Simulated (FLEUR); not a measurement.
# Collinear magnetic orders of Li2CuO2 with FLEUR

Wanted: the moments of Li2CuO2 and the energy of each order that was tried.

Calculated with FLEUR MaX-R8.1; PBE with U = 6 eV on Cu d; all-electron FLAPW, Dirac cores, scalar-relativistic bands.

**What experiment says.**

“Refined Spin Wave Model and Multi-magnon Bound States in Li2CuO2” (2023, arxiv:2303.15639) quotes from earlier work for Li2CuO2, orthorhombic Immm (earlier literature powder): moment (ordered moment per Cu2+) 0.96 ± 0.04 μB [Literature value from an earlier neutron study, cited in passing].

### 1. Set-up

The structure is orthorhombic, space group Immm (No. 71). Conventional cell: a = 2.860 Å, b = 3.654 Å, c = 9.377 Å, α = 90.00°, β = 90.00°, γ = 90.00°. Nearest to Li lie 4 O at 1.94 to 1.97 Å. Nearest to Cu lie 4 O at 1.96 Å. O has 4 Li at 1.94 to 1.97 Å and 2 Cu at 1.96 Å nearest. Farther neighbours and most contacts between anions are not listed.

As a file:

```cif
data_structure
_symmetry_space_group_name_H-M 'P 1'
_symmetry_Int_Tables_number 1
_cell_length_a 5.2314
_cell_length_b 5.2314
_cell_length_c 5.2314
_cell_angle_alpha 148.270
_cell_angle_beta 139.113
_cell_angle_gamma 52.660
_cell_volume 49.01
loop_
_atom_site_label
_atom_site_type_symbol
_atom_site_fract_x
_atom_site_fract_y
_atom_site_fract_z
_atom_site_occupancy
Li1 Li 0.78690 0.28690 0.50000 1
Li2 Li 0.21310 0.71310 0.50000 1
Cu3 Cu 0.50000 0.00000 0.50000 1
O4 O 0.35770 0.35770 0.00000 1
O5 O 0.64230 0.64230 0.00000 1
```

### 2. Order 1, typed as ferro +

The parallel start comes first: it shows whether parallel moments hold. A Hubbard U acts on the open shell, since semilocal functionals spread its electrons too much.

inpgen writes inp.xml from crystal.txt; cutoffs, mixing, functional, smearing and local orbitals are then set in the file. The k list default-1 (kpts.xml, not shown) is a Γ-centred 10×10×10 mesh; where the ranks do not divide the number of points, some are split in two of half the weight.

Input file inp.xml:

```
<?xml version="1.0" encoding="UTF-8" standalone="no"?>
<fleurInput fleurInputVersion="0.39">
   <comment>
      Li2CuO2
   </comment>
   <calculationSetup>
      <cutoffs Kmax="4.4" Gmax="13.2" GmaxXC="13.2" numbands="0"/>
      <scfLoop itmax="120" minDistance="0.0001" maxIterBroyd="15" imix="Anderson" alpha="0.05" precondParam="0.0" spinf="2.0" sdNocoIR="T"/>
      <coreElectrons ctail="T" frcor="F" kcrel="0" coretail_lmax="0"/>
      <xcFunctional name="pbe" relativisticCorrections="F"/>
      <magnetism jspins="2"/>
      <soc l_soc="F" theta="0.0" phi="0.0" spav="F"/>
      <expertModes spex="0" secvar="F"/>
      <geometryOptimization l_f="F" forcealpha="1.0" forcemix="BFGS" epsdisp="0.00001" epsforce="0.00001"/>
      <ldaU l_linMix="F" mixParam="0.05" spinf="1.0"/>
   </calculationSetup>
   <cell>
      <bzIntegration valenceElectrons="25.0" mode="hist" fermiSmearingEnergy="0.00183747">
         <kPointListSelection listName="default-1"/>
         <xi:include xmlns:xi="http://www.w3.org/2001/XInclude" href="kpts.xml"> </xi:include>
      </bzIntegration>
      <xi:include xmlns:xi="http://www.w3.org/2001/XInclude" href="sym.xml"> </xi:include>
      <bulkLattice scale="1.0">
         <bravaisMatrix>
            <row-1>   -2.7025162280517057     3.4529737152834805     8.8603588804120186</row-1>
            <row-2>    2.7025162280517057    -3.4529737152834805     8.8603588804120186</row-2>
            <row-3>    2.7025162280517057     3.4529737152834805    -8.8603588804120186</row-3>
         </bravaisMatrix>
      </bulkLattice>
   </cell>
   <atomSpecies>
      <species name="Lithium (Li)" element="Li" atomicNumber="3">
         <mtSphere radius="1.79" gridPoints="593" logIncrement="0.016"/>
         <atomicCutoffs lmax="6" lnonsphr="4"/>
         <electronConfig flipSpins="F">
            <coreConfig>(1s1/2)</coreConfig>
            <valenceConfig>(2s1/2)</valenceConfig>
            <stateOccupation state="(2s1/2)" spinUp="0.500000" spinDown="0.500000"/>
         </electronConfig>
         <energyParameters s="2" p="2" d="3" f="4"/>
      </species>
      <species name="Copper (Cu1.000" element="Cu" atomicNumber="29">
         <mtSphere radius="1.81" gridPoints="599" logIncrement="0.02"/>
         <atomicCutoffs lmax="8" lnonsphr="6"/>
         <electronConfig flipSpins="F">
            <coreConfig>(1s1/2) (2s1/2) (2p1/2) (2p3/2) (3s1/2) (3p1/2) (3p3/2)</coreConfig>
            <valenceConfig>(4s1/2) (3d3/2) (3d5/2)</valenceConfig>
            <stateOccupation state="(4s1/2)" spinUp="1.0" spinDown="0.0"/>
         </electronConfig>
         <energyParameters s="4" p="4" d="3" f="4"/>
         <ldaU l="2" U="6.0" J="0.0" l_amf="F"/>
      </species>
      <species name="Oxygen (O)" element="O" atomicNumber="8">
         <mtSphere radius="1.79" gridPoints="593" logIncrement="0.018"/>
         <atomicCutoffs lmax="6" lnonsphr="4"/>
         <electronConfig flipSpins="F">
            <coreConfig>(1s1/2)</coreConfig>
            <valenceConfig>(2s1/2) (2p1/2) (2p3/2)</valenceConfig>
            <stateOccupation state="(2p1/2)" spinUp="0.666667" spinDown="0.666667"/>
            <stateOccupation state="(2p3/2)" spinUp="1.333333" spinDown="1.333333"/>
         </electronConfig>
         <energyParameters s="2" p="2" d="3" f="4"/>
      </species>
   </atomSpecies>
   <atomGroups>
      <atomGroup species="Lithium (Li)">
         <relPos label="                   1">-.2131000000 .2869000000 1.000/2.000</relPos>
         <relPos label="                   2">.2131000000 -.2869000000 1.000/2.000</relPos>
         <force calculate="T" relaxXYZ="TTT"/>
      </atomGroup>
      <atomGroup species="Copper (Cu1.000">
         <relPos label="                   3">1.000/2.000 .0000000000 1.000/2.000</relPos>
         <force calculate="T" relaxXYZ="TTT"/>
      </atomGroup>
      <atomGroup species="Oxygen (O)">
         <relPos label="                   4">.3577000000 .3577000000 .0000000000</relPos>
         <relPos label="                   5">-.3577000000 -.3577000000 .0000000000</relPos>
         <force calculate="T" relaxXYZ="TTT"/>
      </atomGroup>
   </atomGroups>
   <output dos="F" band="F" slice="F">
      <bandDOS minEnergy="-.5*Htr" maxEnergy="0.5*Htr" sigma="0.015" storeEVData="T"/>
      <plotting iplot="0" polar="F">
         <plot TwoD="T" vec1="  1.0  0.0  0.0" vec2="  0.0  1.0  0.0" vec3="  0.0  0.0  1.0" zero="  0.0  0.0  0.0" file="plot"/>
      </plotting>
      <moessbauerParams electricFieldGradient="F" isomerShift="F" coreHyperfine="F" valenceHyperfine="F"/>
   </output>
</fleurInput>
```

Input file crystal.txt:

```
Li2CuO2
&input film=F cartesian=F /
-1.43011000000  1.82723500000  4.68870000000
1.43011000000  -1.82723500000  4.68870000000
1.43011000000  1.82723500000  -4.68870000000
1.8897261246
1.0 1.0 1.0

5
3 0.78690000000  0.28690000000  0.50000000000
3 0.21310000000  0.71310000000  0.50000000000
29 0.50000000000  0.00000000000  0.50000000000 : 1.000
8 0.35770000000  0.35770000000  0.00000000000
8 0.64230000000  0.64230000000  0.00000000000

&kpt div1=10 div2=10 div3=10 gamma=T /
```

On the command line:

```
> OMP_NUM_THREADS=1 inpgen -f crystal.txt > inpgen.log  # inp.xml is then edited as shown
> OMP_NUM_THREADS=1 mpirun -n 4 fleur_MPI > fleur.log
```

Output:

```text
Welcome to FLEUR        (www.flapw.de)
      MaX-Release 8.1          (www.max-centre.eu)

 ========== k-point set info ==========
 Selected k-point list: default-1
 k-point list type: mesh
 0 x 0 x 0
 Number of k points: 172

 ------------Calculation Setup---------------------------
 Number of MPI-tasks      :            4
 Number of PE/node        :            4
 Number of OMP-threads    :            1
 k-points in parallel     :            4
 pe's per k-point         :            1
 No of k-point loops      :           43
 Eigenvalue solver        :       lapack
 Number of basis functions:          484
 Approximate size of matrices (H+S) per k-point:         0.003 GB
 --------------------------------------------------------
 no density matrix found ... skipping LDA+U
Nuclear radius smaller than smallest radial mesh point for atom type 1 -- skipping its core isomer shift
 Reset of history
 Iteration:     1   Distance:      46.01600739 me/bohr^3
Nuclear radius smaller than smallest radial mesh point for atom type 1 -- skipping its core isomer shift
 Iteration:     2   Distance:      29.85638029 me/bohr^3
Nuclear radius smaller than smallest radial mesh point for atom type 1 -- skipping its core isomer shift
 Iteration:     3   Distance:      26.37734235 me/bohr^3
Nuclear radius smaller than smallest radial mesh point for atom type 1 -- skipping its core isomer shift
 Iteration:     4   Distance:      16.51659254 me/bohr^3
Nuclear radius smaller than smallest radial mesh point for atom type 1 -- skipping its core isomer shift
 Iteration:     5   Distance:      17.60558335 me/bohr^3
Nuclear radius smaller than smallest radial mesh point for atom type 1 -- skipping its core isomer shift
 Iteration:     6   Distance:       8.62405829 me/bohr^3
Nuclear radius smaller than smallest radial mesh point for atom type 1 -- skipping its core isomer shift
 Iteration:     7   Distance:       7.79973483 me/bohr^3
Nuclear radius smaller than smallest radial mesh point for atom type 1 -- skipping its core isomer shift
 Iteration:     8   Distance:       1.76582973 me/bohr^3
Nuclear radius smaller than smallest radial mesh point for atom type 1 -- skipping its core isomer shift
 Iteration:     9   Distance:       1.59770692 me/bohr^3
Nuclear radius smaller than smallest radial mesh point for atom type 1 -- skipping its core isomer shift
 Iteration:    10   Distance:       1.05585246 me/bohr^3
Nuclear radius smaller than smallest radial mesh point for atom type 1 -- skipping its core isomer shift
 Iteration:    11   Distance:       0.63140060 me/bohr^3
Nuclear radius smaller than smallest radial mesh point for atom type 1 -- skipping its core isomer shift
 Iteration:    12   Distance:       0.15644698 me/bohr^3
Nuclear radius smaller than smallest radial mesh point for atom type 1 -- skipping its core isomer shift
 Iteration:    13   Distance:       0.02740398 me/bohr^3
Nuclear radius smaller than smallest radial mesh point for atom type 1 -- skipping its core isomer shift
 Iteration:    14   Distance:       0.02827460 me/bohr^3
Nuclear radius smaller than smallest radial mesh point for atom type 1 -- skipping its core isomer shift
 Iteration:    15   Distance:       0.00453473 me/bohr^3
Nuclear radius smaller than smallest radial mesh point for atom type 1 -- skipping its core isomer shift
 Iteration:    16   Distance:       0.00382183 me/bohr^3
Nuclear radius smaller than smallest radial mesh point for atom type 1 -- skipping its core isomer shift
 Iteration:    17   Distance:       0.00362403 me/bohr^3
Nuclear radius smaller than smallest radial mesh point for atom type 1 -- skipping its core isomer shift
 Iteration:    18   Distance:       0.00199369 me/bohr^3
Nuclear radius smaller than smallest radial mesh point for atom type 1 -- skipping its core isomer shift
 Iteration:    19   Distance:       0.00096928 me/bohr^3
Nuclear radius smaller than smallest radial mesh point for atom type 1 -- skipping its core isomer shift
 Iteration:    20   Distance:       0.00028521 me/bohr^3
Nuclear radius smaller than smallest radial mesh point for atom type 1 -- skipping its core isomer shift
 Iteration:    21   Distance:       0.00008605 me/bohr^3

 ********************************************************************
 Run finished successfully
 Stop message:
   all done
 ********************************************************************

--- out.xml (last complete iteration) ---
<iteration numberForCurrentRun="   21" overallNumber="   21">
         [... left out ...]
         <bandgap value="1.7820179058" units="eV"/>
         <sumValenceSingleParticleEnergies value="-1.8342549641" units="Htr"/>
         <FermiEnergy value="0.1400691680" units="Htr"/>
         <valenceDensity>
            <mtCharges spin="1">
               <mtCharge atomType="1" total="0.1372048" s="0.0367551" p="0.0798558" d="0.0164082" f="0.0033307"/>
               <mtCharge atomType="2" total="4.7881570" s="0.0874725" p="0.0691865" d="4.6246634" f="0.0056767"/>
               <mtCharge atomType="3" total="2.9350418" s="0.8551642" p="2.0684935" d="0.0082846" f="0.0022262"/>
            </mtCharges>
            <mtCharges spin="2">
               <mtCharge atomType="1" total="0.1316295" s="0.0356143" p="0.0762548" d="0.0157758" f="0.0031681"/>
               <mtCharge atomType="2" total="4.0869917" s="0.0895296" p="0.0700923" d="3.9209129" f="0.0054488"/>
               <mtCharge atomType="3" total="2.7928657" s="0.8459461" p="1.9377384" d="0.0065838" f="0.0018678"/>
            </mtCharges>
            <spinDependentCharge spin="1" total="13.0000000" interstitial="2.0673497" mtSpheres="10.9326503"/>
            <spinDependentCharge spin="2" total="12.0000000" interstitial="2.0640178" mtSpheres="9.9359822"/>
            <totalCharge value="25.0000000000"/>
         </valenceDensity>
         [... left out ...]
         <allElectronCharges>
            <spinDependentCharge spin="1" total="26.0000000" interstitial="2.1027395" mtSpheres="23.8972605"/>
            <spinDependentCharge spin="2" total="25.0000000" interstitial="2.0999989" mtSpheres="22.9000010"/>
            <totalCharge value="50.9999999229"/>
         </allElectronCharges>
         <magneticMomentsInMTSpheres units="muBohr">
            <globalMagMoment atomType="1" vec="0.00000   0.00000   0.00555"/>
            <localMagMoment atomType="1" vec="0.00000   0.00000   0.00555"/>
            <globalMagMoment atomType="2" vec="0.00000   0.00000   0.70186"/>
            <localMagMoment atomType="2" vec="0.00000   0.00000   0.70186"/>
            <globalMagMoment atomType="3" vec="0.00000   0.00000   0.14215"/>
            <localMagMoment atomType="3" vec="0.00000   0.00000   0.14215"/>
         </magneticMomentsInMTSpheres>
         <moessbauerParams unitsHFF="kG" unitsIS="e/bohr^3" unitsEFG="Htr/bohr^2">
         </moessbauerParams>
         <totalEnergy value="    -1820.5840291086" units="Htr">
            <sumOfEigenvalues value="    -1032.1134065634">
               <coreElectrons value="-1030.2791515993"/>
               <valenceElectrons value="-1.8342549641"/>
            </sumOfEigenvalues>
            <densityCoulombPotentialIntegral value="-2765.6276564864"/>
            <densityEffectivePotentialIntegral value="-2880.4875891109"/>
            <chargeDenXCDenIntegral value="-88.6156230050"/>
            <FockExchangeEnergyValence value="0.0000000000"/>
            <FockExchangeEnergyCore value="0.0000000000"/>
            <atomTypeDependentContributions atomType="1">
               <electronNucleiInteractionDifferentMTs value="16.7167812872"/>
               <MadelungTerm value="-1.7004673930"/>
            </atomTypeDependentContributions>
            <atomTypeDependentContributions atomType="2">
               <electronNucleiInteractionDifferentMTs value="1981.1935572055"/>
               <MadelungTerm value="-16.8820841665"/>
            </atomTypeDependentContributions>
            <atomTypeDependentContributions atomType="3">
               <electronNucleiInteractionDifferentMTs value="179.1199553735"/>
               <MadelungTerm value="-2.7618261550"/>
            </atomTypeDependentContributions>
            <dftUCorrection value="-0.8459111728"/>
            <tkbTimesEntropy value="0.0000000000"/>
            <freeEnergy value="-1820.5840291086"/>
            <extrapolationTo0K value="-1820.5840291086"/>
         </totalEnergy>
         <ldaUDensityMatrix>
            <densityMatrixFor spin="1" atomType="2" uIndex="1" l="2" U="6.00000000" J="0.00000000">
               (+0.91050,+0.00000) (+0.00000,+0.00000) (-0.01014,+0.00000) (+0.00000,+0.00000) (-0.01301,+0.00000)
               (+0.00000,+0.00000) (+0.94140,+0.00000) (+0.00000,+0.00000) (-0.01998,+0.00000) (+0.00000,+0.00000)
               (-0.01014,+0.00000) (+0.00000,+0.00000) (+0.92086,+0.00000) (+0.00000,+0.00000) (-0.01014,+0.00000)
               (+0.00000,+0.00000) (-0.01998,+0.00000) (+0.00000,+0.00000) (+0.94140,+0.00000) (+0.00000,+0.00000)
               (-0.01301,+0.00000) (+0.00000,+0.00000) (-0.01014,+0.00000) (+0.00000,+0.00000) (+0.91050,+0.00000)
            </densityMatrixFor>
            <densityMatrixFor spin="2" atomType="2" uIndex="1" l="2" U="6.00000000" J="0.00000000">
               (+0.90334,+0.00000) (+0.00000,+0.00000) (-0.01296,+0.00000) (+0.00000,+0.00000) (-0.01602,+0.00000)
               (+0.00000,+0.00000) (+0.59892,+0.00000) (+0.00000,+0.00000) (+0.31809,+0.00000) (+0.00000,+0.00000)
               (-0.01296,+0.00000) (+0.00000,+0.00000) (+0.91638,+0.00000) (+0.00000,+0.00000) (-0.01296,+0.00000)
               (+0.00000,+0.00000) (+0.31809,+0.00000) (+0.00000,+0.00000) (+0.59892,+0.00000) (+0.00000,+0.00000)
               (-0.01602,+0.00000) (+0.00000,+0.00000) (-0.01296,+0.00000) (+0.00000,+0.00000) (+0.90334,+0.00000)
            </densityMatrixFor>
         </ldaUDensityMatrix>
         <ldaUDensityMatrixConvergence>
            <distance spin="1" distance="0.000001"/>
            <distance spin="2" distance="0.000002"/>
         </ldaUDensityMatrixConvergence>
         <densityConvergence units="me/bohr^3">
            <chargeDensity spin="1" distance="0.0000567216"/>
            <chargeDensity spin="2" distance="0.0000550021"/>
            <overallChargeDensity distance="0.0000860544"/>
            <spinDensity distance="0.0000712726"/>
         </densityConvergence>
      </iteration>
```

It took 2.7 min on 4 MPI ranks of Arm Neoverse V1, shared host; peak memory 0.3 GiB; 11 min of CPU time.

Spin moment in the muffin-tin sphere by atom:

```
atom  spin moment in the muffin-tin sphere (μB)
 Li1                                      0.006
 Li2                                      0.006
 Cu3                                      0.702
  O4                                      0.142
  O5                                      0.142
```

This step gave:

```
free energy                                                       : -49540.6152 eV
program's band gap on this mesh (in a metal only a level spacing) : 1.782 eV
magnetization                                                     : 1 μB
final state                                                       : ferromagnetic
```

After 21 cycles the largest moment stands at 0.702 μB.

[end of part 1 of 4]

[Logs and program files are shortened in this print: banners, set-up blocks, solver, clock and traceback lines can be left out without a mark of their own.]

[Logs are printed without paths, hosts, clocks, repeated set-up lines and the standing remarks that a program may print on its own settings, such as how far it seeks lower states.]

[Hosts, paths, dates, database ids (printed as entryN), source tags and the programs' standing remarks are cut or masked in the printed files.]

[Where a cell is said to come from a database of computed structures, the database is the Materials Project.]
